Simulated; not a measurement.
# K_Al in SrAl2S4 (Cccm), charge −2, part 2 of 2

Aim: the structure, spin and electronic states of K_Al in SrAl2S4 (Cccm) with charge −2. The model is a cell of 56 host atoms with 1 Al taken out and 1 K put in.

Plane-wave PAW DFT, PBEsol and LDA; relaxation and single points of a defect supercell at fixed charge in a uniform background.

So far: The structure; Relaxing the atoms, PBEsol.

## 3. Single point

Level of this step: plane-wave PAW DFT, PBEsol; single point of a charged defect supercell on the structure relaxed with PBEsol.

Defect states can disperse in a cell of this size, so the energy is taken again at a 2×2×2 shifted mesh, on the relaxed structure. This run also reports how far each state near the gap is spread.

The sampling is now a 2×2×2 shifted mesh.

Contents of qm2.point/input.yaml:

```yaml
crystal:
  checkpoint: "../qm2.relax.run"
  host: checkpoint
total_charge: -2
basis:
  ecutwfc: 420
  xc_grid: 2
hamiltonian:
  xc: pbesol
kpoints:
  mp_grid: { grid: [2, 2, 2], shift: [0.5, 0.5, 0.5] }
scf:
  occupations: { method: fermi_dirac, width: 0.01 }
  max_iter: 60
output:
  forces: true
  eigenvalues: true
  charged_corrections:
    epsilon: [5.15, 4.65, 4.64]
    static_epsilon: [9.32, 8.46, 7.92]
    defect_position: [0.618609, 0.381391, 0.619814]
  eigenstates: { localisation: true }
  populations: true
checkpoint:
  read: "../qm2.relax.run"
  write: "../qm2.point.run"
  compress: false
  write_wavefunctions: false
  write_every: 100000
```

Run with:

```sh
$ dft run input.yaml --threads 4 --pin off --max-ram 7536MiB --backend cpu --events-out ev --progress --plain --runs-dir out
```

Numbers of over 12 decimals in the logs are rounded to 6 here.

The program printed:

```text
[...]
crystal.checkpoint: the structure is that of <dir>, a `relax` run, at its step 10: its result, under pbesol at a charge of -2 e; 56 atoms read, 0 with a starting moment; crystal.structure_sha256 for this input is
[...]
Crystal: 56 atoms, lattice volume = 1277.713 Å³
Basis set: ecut = 420 eV, 24919 PW (Γ), exchange–correlation on 200×162×160 points (8 copies of the dense FFT grid, shifted against one another)
Bands: 220, of which v1, the nominal top of the filled ones, is band 164 counted from 1 (163 counted from 0)
Symmetry: 1 space group operations
[...]
k-points: 4 of 8 (time reversal used)
[...]
iter 1 solved again at ethr=7.10e-7 eV; its pass at ethr=3.10e-3 eV (dr2=2.33e-3 eV) is discarded
[...]
SCF iter   6: F=-65706.387911 eV  HF=-65706.387911 eV  |F-HF|=2.34e-8  |Δ(HF+E_count)|=   2.06e-7  Δρ=7.62e-7  dr2=2.10e-8  ethr=3.05e-11  ⟨swp⟩=9.8  Hψ=4527  notcnv=0
SCF 1 converged in 6 iterations: F = -65706.387911 eV  dr2 = 2.10e-8
[...]
SCF converged after 6 iterations
Free energy (F): -65706.387911 eV
[...]
Internal energy: -65706.387911 eV  (E = F + TS)
E sigma→0 (E₀):  -65706.387911 eV
Fermi energy:    6.832173 eV
[...]
--- Forces (eV/Å), atoms counted from 1 ---
  atom   1  Sr     0.00137134    -0.01067486    -0.01642829
  atom   2  Sr     0.00886664     0.00279670    -0.02516010
  [... 1 atom left out ...]
  atom   4  Sr    -0.00138180     0.00287508    -0.02024011
  [... 3 atoms left out ...]
  atom   8  Sr     0.00503674     0.00925231     0.01467065
  [... 3 atoms left out ...]
  atom  12  K      0.01667084     0.00394483    -0.01275796
  [... 1 atom left out ...]
  atom  14  Al    -0.02299322    -0.01454995    -0.00209042
  atom  15  Al     0.00371269     0.02871030     0.00887774
  [... 10 atoms left out ...]
  atom  26  S      0.00007962    -0.00629756     0.00293588
  [... 1 atom left out ...]
  atom  28  S      0.01027689    -0.01685223     0.00294799
  [... 2 atoms left out ...]
  atom  31  S     -0.00870413    -0.00816261    -0.00186987
  [... 16 atoms left out ...]
  atom  48  S      0.01994491     0.00443596     0.02523786
  [... 5 atoms left out ...]
  atom  54  S     -0.01846433    -0.00487627    -0.00966803
  [... 2 atoms left out ...]
  max |Σ_I F_I| component: 5.72e-5 eV/Å
[...]
F Makov-Payne    = n/a  (the rows are of the electrons' constant alone; dft place-levels tells what screens the charge)
[...]
--- Band table (eV) ---
[...]
[... further k-points left out ...]
--- Löwdin populations: 56 sites ---
  site symbol       q [e]
     0     Sr      8.3273
     1     Sr      8.3319
  [... 1 atom left out ...]
     3     Sr      8.3397
  [... 3 atoms left out ...]
     7     Sr      8.3399
  [... 3 atoms left out ...]
    11      K      8.2687
  [... 1 atom left out ...]
    13     Al      2.5597
    14     Al      2.5278
  [... 10 atoms left out ...]
    25      S      6.6329
  [... 1 atom left out ...]
    27      S      6.8222
  [... 2 atoms left out ...]
    30      S      6.8856
  [... 16 atoms left out ...]
    47      S      6.8434
  [... 5 atoms left out ...]
    53      S      6.8424
  [... 2 atoms left out ...]
  spilling = 0.012761 (of n_electrons = 328.000000)
```

It took 81 s on 4 threads of Arm Neoverse V1, shared host; peak memory 4.9 GiB; 5.2 min of CPU time.

Under PBEsol at a 2×2×2 shifted mesh the largest force component on this structure is 0.04 eV/Å.

States next to the filling edge at the first k-point, on the run's own zero (eigenstates.tsv). The participation number counts the atoms that a state is spread over, of 56; bands count from 0.

```csv
spin,band,energy (eV),occupation,participation,largest share on,share
both,158,4.552,2.00,11.9,S28,0.21
both,159,4.570,2.00,11.6,S28,0.20
both,160,4.709,2.00,12.6,S48,0.16
both,161,4.960,2.00,6.2,S28,0.31
both,162,5.094,2.00,4.6,S54,0.35
both,163,5.254,2.00,3.9,S31,0.48
both,164,8.391,0.00,40.9,Sr7,0.05
both,165,8.460,0.00,35.0,Al17,0.06
both,166,8.488,0.00,33.4,Al20,0.08
both,167,8.619,0.00,42.3,Al22,0.05
both,168,8.644,0.00,45.7,Sr1,0.05
```

Under PBEsol at the first k-point of a 2×2×2 shifted mesh, the highest filled state is spread over 4 of 56 atoms, and the lowest empty one, 3.14 eV above it, is spread over 41 of 56 atoms.

Valence electrons by atom (Löwdin), nearest atoms first, with the excess over far atoms of the same element, which can also hold differences between inequivalent host sites (the log counts sites from 0):

```csv
atom,distance from the centre (Å),electrons,excess
K12,0.70,8.269,-
S28,2.47,6.822,0.253
S48,2.73,6.843,0.274
S54,2.78,6.842,0.273
S31,2.85,6.886,0.316
Al15,2.99,2.528,0.059
Al14,3.03,2.560,0.091
Sr4,3.57,8.340,0.013
```

## 4. Single point, LDA

LDA on the same structure is run to see how far the result rests on the functional, though not on the errors that semilocal functionals share; the sampling changes too, to one point at (¼, ¼, ¼), so differences hold both changes.

The sampling is now one point at (¼, ¼, ¼).

Contents of qm2.lda/input.yaml:

```yaml
crystal:
  checkpoint: "../qm2.relax.run"
  host: checkpoint
total_charge: -2
basis:
  ecutwfc: 420
  xc_grid: 2
hamiltonian:
  xc: lda
kpoints:
  mp_grid: { grid: [1, 1, 1], shift: [0.25, 0.25, 0.25] }
scf:
  occupations: { method: fermi_dirac, width: 0.01 }
  max_iter: 60
output:
  forces: true
  eigenvalues: true
  charged_corrections:
    epsilon: [5.15, 4.65, 4.64]
    static_epsilon: [9.32, 8.46, 7.92]
    defect_position: [0.618609, 0.381391, 0.619814]
checkpoint:
  write: "../qm2.lda.run"
  compress: false
  write_wavefunctions: false
  write_every: 100000
```

The program printed:

```text
[...]
Crystal: 56 atoms, lattice volume = 1277.713 Å³
Basis set: ecut = 420 eV, 24919 PW (Γ), exchange–correlation on 200×162×160 points (8 copies of the dense FFT grid, shifted against one another)
Bands: 220, of which v1, the nominal top of the filled ones, is band 164 counted from 1 (163 counted from 0)
Symmetry: 1 space group operations
[...]
k-points: 1
[...]
SCF iter   1: F=—  HF=-64638.754783 eV  |F-HF|=—  |Δ(HF+E_count)|=         —  Δρ=6.56e-3  dr2=7.32e-1  ethr=1.77e-3  ⟨swp⟩=9.0  Hψ=1163  notcnv=0  defer=32
[...]
SCF iter   3: F=—  HF=-64638.518163 eV  |F-HF|=—  |Δ(HF+E_count)|=   4.23e-2  Δρ=7.42e-4  dr2=8.20e-3  ethr=4.10e-5  ⟨swp⟩=3.0  Hψ=335  notcnv=0  defer=21
[...]
--- Forces (eV/Å), atoms counted from 1 ---
  atom   1  Sr     0.00611622    -0.00674267    -0.00484325
  atom   2  Sr    -0.00384228     0.01916121     0.00166616
  [... 1 atom left out ...]
  atom   4  Sr     0.01018271    -0.01806069    -0.01873109
  [... 3 atoms left out ...]
  atom   8  Sr     0.01074906    -0.01629456     0.01768903
  [... 3 atoms left out ...]
  atom  12  K      0.03154478     0.02417880     0.00243570
  [... 1 atom left out ...]
  atom  14  Al    -0.00722379    -0.00468253    -0.00033766
  atom  15  Al     0.02001078    -0.02171327    -0.00144302
  [... 10 atoms left out ...]
  atom  26  S      0.00830314    -0.08534768    -0.00028473
  [... 1 atom left out ...]
  atom  28  S     -0.00320836    -0.09308069    -0.00037309
  [... 2 atoms left out ...]
  atom  31  S     -0.03842495     0.11018131     0.00000961
  [... 16 atoms left out ...]
  atom  48  S      0.01445908    -0.02379634    -0.11109987
  [... 5 atoms left out ...]
  atom  54  S      0.01094211    -0.02488185     0.11290691
  [... 2 atoms left out ...]
  max |Σ_I F_I| component: 1.26e-5 eV/Å
[...]
--- Band table (eV) ---
[...]
[key lines of the parts left out:]
SCF converged after 8 iterations
Free energy (F): -64638.518633 eV
Fermi energy:    6.614020 eV
```

Run time: 17 s. Hardware: 4 threads; peak memory 1.7 GiB; 65 s of CPU time.

Under LDA at one point at (¼, ¼, ¼) the largest force component on this structure is 0.15 eV/Å, so it isn't at rest in these settings. Filled and empty levels lie 3.01 eV apart, against 3.13 eV under PBEsol at the same k-points.

From the caveats of place-levels on the PBEsol run of this state at a 2×2×2 shifted mesh, each cut to its opening words:

- charge −2: it parts from the run at its places by a charge that spreads by about 2.9 Å along one vector (1.6 Å or more is wide), by its potential at epsilon [5.15, 4.65, [...]
- charge −2: its displacements don't fall off away from the defect: farther atoms stand 0.033 Å off the host's places

## 5. Summary of results

- charge: −2
- total moment: none, the run has no spin polarisation
- energy gained in the first finished relaxation of this state as set up: 5.93 eV, from the randomly displaced start
- largest displacement from the ideal sites (PBEsol): 0.70 Å
- neighbours of K12 (PBEsol): S 2.64, S 2.81, S 2.82, Al 3.03, S 3.05, S 3.12 Å
- move of K12 off its site: 0.70 Å
- highest filled state at the first k-point: spread over 4 of 56 atoms
- lowest empty state at the first k-point: 3.14 eV above it, spread over 41 of 56 atoms

At charge −2 the cell relaxes by 5.93 eV from its start (a figure that depends in part on that start) in its first finished relaxation; after the last one (PBEsol) atoms stand up to 0.70 Å from the ideal sites; at the first k-point the highest filled state is spread over 4 of 56 atoms and the lowest empty one lies 3.14 eV above it. place-levels (PBEsol) holds charge −2 at 0 μB, and puts (−1/−2) at 1.43 eV above the valence top, with a gap of 3.80 eV. The energy fell by 5.927 eV from the randomly displaced start; against the sites as typed, K12 ends farthest off, by 0.70 Å, once the mean shift is taken out. K12 ends 0.70 Å from where it was put, so the defect's name tells the start alone. Against a neutral run at the same places, place-levels reads the difference in charge as wide (2.85 Å where it is widest against the cell, wide from 1.60 Å); the carrier so read can be that of either run. Keep in mind: PBEsol makes the gap too small and tends to spread out bound carriers.

[Logs are printed without paths, hosts, clocks, repeated set-up lines and the standing remarks that a program may print on its own settings, such as how far it seeks lower states.]

[Hosts, paths, dates, database ids (printed as entryN), source tags and the programs' standing remarks are cut or masked in the printed files.]

[A defect's name tells the site on which it was built; relaxed atoms can leave that site.]

[For some hosts the program warned that the k-mesh of the response run may be too coarse for force constants and the static dielectric constant; such warnings are not shown here.]
